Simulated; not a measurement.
## N_S in SrAl2S4 (Cccm): charge-transition levels and formation energies

Wanted: the transition levels of a substitutional impurity in SrAl2S4 (Cccm), from a cell of 56 host atoms with 1 S taken out and 1 N put in.

Program: an electronic-structure code. Level of theory: place-levels on PBEsol runs: charge-transition levels and formation energies with image-charge correction and potential alignment at the atomic sites. Results are calculated unless marked as measured.

## (1) Set-up

The cell holds 56 atoms: 8 Sr, 16 Al, 31 S and 1 N. Cell: a = 14.695 Å, b = 11.978 Å, c = 11.937 Å, α = 75.8°, β = 52.2°, γ = 52.0°. It derives from SrAl2S4 (space group Cccm). Nearest the centre at fractional (0.324, 0.676, 0.591): N26 at 0.00 Å, Al13 at 2.25 Å, Al10 at 2.29 Å, Sr6 at 3.07 Å, Sr2 at 3.07 Å, S30 at 3.27 Å, S29 at 3.42 Å, S31 at 3.63 Å.

The host's dielectric constants go in as inputs: (5.15, 4.65, 4.64) for the electrons alone, (9.32, 8.46, 7.92) with the ions, computed on the host (DFPT, PBEsol).

The cell's shortest repeat is 11.8 Å.

## (2) What was run first

Levels follow from differences of total energies between charge states, each relaxed by itself.

Random displacements of about 0.05 Å break the site symmetry at the start, so that the relaxation can reach a distorted minimum if there is one. Forces are taken at one point at (¼, ¼, ¼). The cell holds 1 electron more than the neutral one, with a uniform background that keeps it neutral on the whole.

One state's input; the others differ in charge, spin, start and seed, and in occupations where the table says so.

qm1.relax/input.yaml reads:

```yaml
crystal:
  lattice:
    - [0.0, 10.36681714, 10.41477439]
    - [5.91708564, 0.0, 10.41477439]
    - [5.91708564, 10.36681714, 0.0]
  atoms:
    - { symbol: Sr, position: [0.375, 0.875, 0.125] }
    - { symbol: Sr, position: [0.375, 0.875, 0.625] }
[... 3 atom lines left out ...]
    - { symbol: Sr, position: [0.125, 0.625, 0.875] }
[... 3 atom lines left out ...]
    - { symbol: Al, position: [0.11860939, 0.88139061, 0.61981368] }
    - { symbol: Al, position: [0.61860939, 0.38139061, 0.11981368] }
    - { symbol: Al, position: [0.61860939, 0.38139061, 0.61981368] }
    - { symbol: Al, position: [0.38139061, 0.61860939, 0.38018632] }
    - { symbol: Al, position: [0.38139061, 0.61860939, 0.88018632] }
[... 1 atom line left out ...]
    - { symbol: Al, position: [0.88139061, 0.11860939, 0.88018632] }
[... 9 atom lines left out ...]
    - { symbol: S, position: [0.32363615, 0.67636385, 0.59106717] }
[... 2 atom lines left out ...]
    - { symbol: S, position: [0.17636385, 0.82363615, 0.40893283] }
    - { symbol: S, position: [0.17636385, 0.82363615, 0.90893283] }
    - { symbol: S, position: [0.67636385, 0.32363615, 0.40893283] }
[... 9 atom lines left out ...]
    - { symbol: S, position: [0.41743096, 0.91743096, 0.33256904] }
[... 4 atom lines left out ...]
    - { symbol: S, position: [0.08256904, 0.08256904, 0.66743096] }
    - { symbol: S, position: [0.58256904, 0.58256904, 0.16743096] }
    - { symbol: S, position: [0.58256904, 0.58256904, 0.66743096] }
[... 1 atom line left out ...]
    - { symbol: S, position: [0.08256904, 0.58256904, 0.66743096] }
[... 2 atom lines left out ...]
    - { symbol: S, position: [0.41743096, 0.41743096, 0.33256904] }
    - { symbol: S, position: [0.41743096, 0.41743096, 0.83256904] }
[... 1 atom line left out ...]
    - { symbol: S, position: [0.91743096, 0.91743096, 0.83256904] }
  supercell: [1, 1, 1]
  defects: [{ substitution: { at: 25, symbol: "N" } }]
total_charge: -1
basis:
  ecutwfc: 420
  xc_grid: 2
hamiltonian:
  xc: pbesol
kpoints:
  mp_grid: { grid: [1, 1, 1], shift: [0.25, 0.25, 0.25] }
scf:
  occupations: { method: fixed }
  max_iter: 100
output:
  forces: true
  charged_corrections: { epsilon: [5.15, 4.65, 4.64], static_epsilon: [9.32, 8.46, 7.92] }
relax:
  f_tol: 0.02
  max_steps: 80
  random_displacement: { amplitude: 0.05, seed: 4461 }
checkpoint:
  write: "../qm1.relax.run"
  compress: false
  write_wavefunctions: true
  write_every: 100000
```

Started as:

```bash
dft run input.yaml --threads 2 --pin off --max-ram 3768MiB --backend cpu --events-out ev --progress --plain --runs-dir out
```

The run of this state that the levels use, under PBEsol:

qm1.point/input.yaml reads:

```yaml
crystal:
  checkpoint: "../qm1.relax.run"
  host: checkpoint
total_charge: -1
basis:
  ecutwfc: 420
  xc_grid: 2
hamiltonian:
  xc: pbesol
kpoints:
  mp_grid: { grid: [1, 1, 1], shift: [0.25, 0.25, 0.25] }
scf:
  occupations: { method: fixed }
  max_iter: 100
output:
  forces: true
  eigenvalues: true
  charged_corrections:
    epsilon: [5.15, 4.65, 4.64]
    static_epsilon: [9.32, 8.46, 7.92]
    defect_position: [0.322457, 0.677543, 0.588355]
  eigenstates: { localisation: true }
  populations: true
  band_densities: [{ bands: [v1, v1] }, { bands: [c1, c1] }]
  write_density: true
  write_potential: true
  volumetric_format: npy
  elf: true
checkpoint:
  read: "../qm1.relax.run"
  write: "../qm1.point.run"
  compress: false
  write_wavefunctions: false
  write_every: 100000
```

Relaxations under PBEsol at one point at (¼, ¼, ¼); times on 2 threads of Arm Neoverse V2, shared host:

```csv
charge,moment (μB),occupations,outcome,steps,largest displacement against the far atoms (Å),time
−1,0,fixed,converged,9,0.52,3.1 min
0,1,fixed,converged,10,0.50,11 min
```

Single points under PBEsol at one point at (¼, ¼, ¼); times on 2 threads of Arm Neoverse V2, shared host:

```
charge  moment (μB)  occupations    outcome  time
    −1            0        fixed  converged  27 s
     0            1        fixed  converged  71 s
```

Distances (Å) from N26 to the nearest atoms after relaxation with PBEsol:

| charge | moment (μB) | 1. | 2. | 3. | 4. | 5. | 6. |
| --- | --- | --- | --- | --- | --- | --- | --- |
| −1 | 0 | Al 1.83 | Al 1.84 | Sr 2.62 | Sr 2.62 | S 3.14 | S 3.34 |
| 0 | 1 | Al 1.83 | Al 1.85 | Sr 2.79 | S 2.87 | Sr 3.25 | S 3.41 |

## (3) place-levels, PBEsol

A charged cell interacts with its images and the background, and its potential has another zero than the host's. place-levels removes the first by a point-charge model, screened by the static dielectric constant since the ions have relaxed around the charge, and the second by comparing potentials at atoms far from the defect.

The host is a run of the defect-free crystal in the same cutoffs, grids and k-points, so that basis and sampling errors cancel in part in the differences. The host is run in a cell of 28 atoms on a matching mesh. Its band edges are searched through the zone by a band path, so the gap is smaller than, or equal to, that on the mesh. Chemical potentials are energies per atom of S (S12 rings, Pnnm, not the stable S8 form) and N (N2 molecule), run with the same functional and cutoff.

levels.point.yaml reads:

```yaml
host:
  run: host.point.run
states: [qm1.point.run, q0_M1.point.run]
geometry_from:
  qm1.point.run: qm1.relax.run
  q0_M1.point.run: q0_M1.relax.run
  host.point.run: host.relax.run
chemical_potentials:
  S:
    energy: -884.879081
    dataset: "<sha256 of the dataset>"
  "N":
    energy: -378.471758
    dataset: "<sha256 of the dataset>"
```

Started as:

```bash
dft place-levels levels.point.yaml -- --threads 2 --pin off --max-ram 3768MiB
```

Numbers of over 12 decimals in the logs are rounded to 6 here.

The program printed:

```text
(0/-1) 0.602 eV above the valence edge, 3.197 eV under the conduction edge
formation energy of charge 0: +3.072 eV with the Fermi level at the valence edge
formation energy of charge -1: +3.674 eV with the Fermi level at the valence edge
  edges by pbesol, gap 3.799 eV; the host is sampled to repeats of 11.94 Å
  the defect's cells are sampled to repeats of 11.94 Å, like sampling
  charge 0: +0.000 eV for its dipole among its images, +0.000 omitted
  charge -1: -64215.1911 eV with its correction of +0.286 eV, at epsilon [9.32, 8.46, 7.92], aligned at sites: -0.0629 eV, mean over 18 atomic sites at or beyond 5.92 Å from the host's site at [0.3239, 0.6760, 0.5909] by the defect at [0.3225, 0.6775, [...]
  of states[1] (q0_M1.point.run): its displacements don't fall off away from the defect: farther atoms stand 0.04 Å off the host's places. [...]
  of states[0] (qm1.point.run): how wide its charge is, is not read beside other atoms or cores, and a band state would take no correction. [...]
```

Run time: 0.12 s. Hardware: 2 threads of Arm Neoverse V2, shared host.

Levels between the charges placed, in eV above the valence top:

|  | gap (eV) | (0/−1) |
| --- | --- | --- |
| PBEsol | 3.80 | 0.60 |

Corrections by state:

| charge | moment (μB) | image terms and alignment (eV) | band filling (eV) | ε used | over the lowest of its charge, as the program ranks them, band filling apart (eV) |
| --- | --- | --- | --- | --- | --- |
| 0 | 1.0 | 0.000 | - | - | 0.000 |
| −1 | 0.0 | 0.286 | - | principal values (7.92, 8.46, 9.32) | 0.000 |

From the program's caveats on the states, each cut to its opening words:

- charge 0 (1 μB): its displacements don't fall off away from the defect: farther atoms stand 0.04 Å off the host's places
- charge −1: how wide its charge is, is not read beside other atoms or cores, and a band state would take no correction
- charge −1: its displacements don't fall off away from the defect: farther atoms stand 0.081 Å off the host's places

Chemical potentials of the elements' reference phases, run alike. Formation energy by charge state (elemental references; gap 3.80 eV):

```csv
charge,at valence top (eV),at conduction bottom (eV),correction included (eV)
0,3.07,3.07,0.00
−1,3.67,-0.13,0.29
```

```
Fermi level (eV)  lowest formation energy (eV)
            0.00                          3.07
            0.35                          3.07
            0.69                          2.98
            1.04                          2.64
            1.38                          2.29
            1.73                          1.95
            2.07                          1.60
            2.42                          1.25
            2.76                          0.91
            3.11                          0.56
            3.45                          0.22
            3.80                         -0.13
```

The lowest state changes at 0.60 eV (0/−1) above the valence top. The formation energy turns negative for some Fermi levels (elemental references), which would push the Fermi level away from there.

## (4) What a wrong or other choice does

In this try the input is made faulty on purpose, to show what that does.

Another version of the file is tried.

levels.try0.yaml is levels.point.yaml with these lines changed:

```diff
-  S:
-    energy: -884.879081
-    dataset: "<sha256 of the dataset>"
-  "N":
-    energy: -378.471758
-    dataset: "<sha256 of the dataset>"
+  S: -884.879081
+  "N": -378.471758
```

Started as:

```bash
dft place-levels levels.try0.yaml -- --threads 2 --pin off --max-ram 3768MiB
```

The program printed:

```text
Error: YAML parse error: error: line 9 column 3: chemical_potentials.N: expected a mapping of `energy` and `dataset` (the content sha256 that the runs behind the energy print of the element's pseudopotential file), got a number
  --> <input>:9:3
   |
 7 |   host.point.run: host.relax.run
 8 | chemical_potentials:
 9 |   S: -884.879081
   |   ^ chemical_potentials.N: expected a mapping of `energy` and `dataset` (the content sha256 that the runs behind the energy print of the element's pseudopotential file), got a number
10 |   "N": -378.471758
   |
```

Wall time 0.01 s (2 threads of Arm Neoverse V2, shared host).

The change: chemical potentials as bare numbers.

The command refused this file.

## (5) Results

| Property | Result |
| --- | --- |
| gap of the host | 3.80 eV (PBEsol) |
| level (0/minus 1) | 0.60 eV above the valence top |
| lowest of the charges placed, just above the valence top (0.02 eV) | 0 |
| lowest of the charges placed, just below the conduction bottom (0.02 eV) | −1 |
| lowest formation energy at mid-gap of the charges run, elemental references | 1.77 eV |

What this shows: Of the charges placed (−1 and 0), the lowest changes at 0.60 eV (0/−1) above the valence top, in a gap of 3.80 eV. Charges above 0 and below −1 were not placed, so these runs say nothing of levels that involve them. States placed: 0 at 1 μB; −1 at 0 μB. Other spin states or structures, where not listed, weren't placed. N is taken at its element; compounds, which aren't counted here, bound the chemical potentials and would shift these formation energies. What this leaves open: one k-point off the zone centre stands for the whole zone; PBEsol makes the gap too small and tends to spread out bound carriers; where a gas molecule sets a chemical potential or the host's formation energy, its binding is uncorrected.

[Logs are printed without paths, hosts, clocks, repeated set-up lines and the standing remarks that a program may print on its own settings, such as how far it seeks lower states.]

[Hosts, paths, dates, database ids (printed as entryN), source tags and the programs' standing remarks are cut or masked in the printed files.]

[Where a table of states has a column of steps, it counts the stored structures, which are thinned; the runs took as many ionic steps or more.]

[A defect's name tells the site on which it was built; relaxed atoms can leave that site.]

[For some hosts the program warned that the k-mesh of the response run may be too coarse for force constants and the static dielectric constant; such warnings are not shown here.]
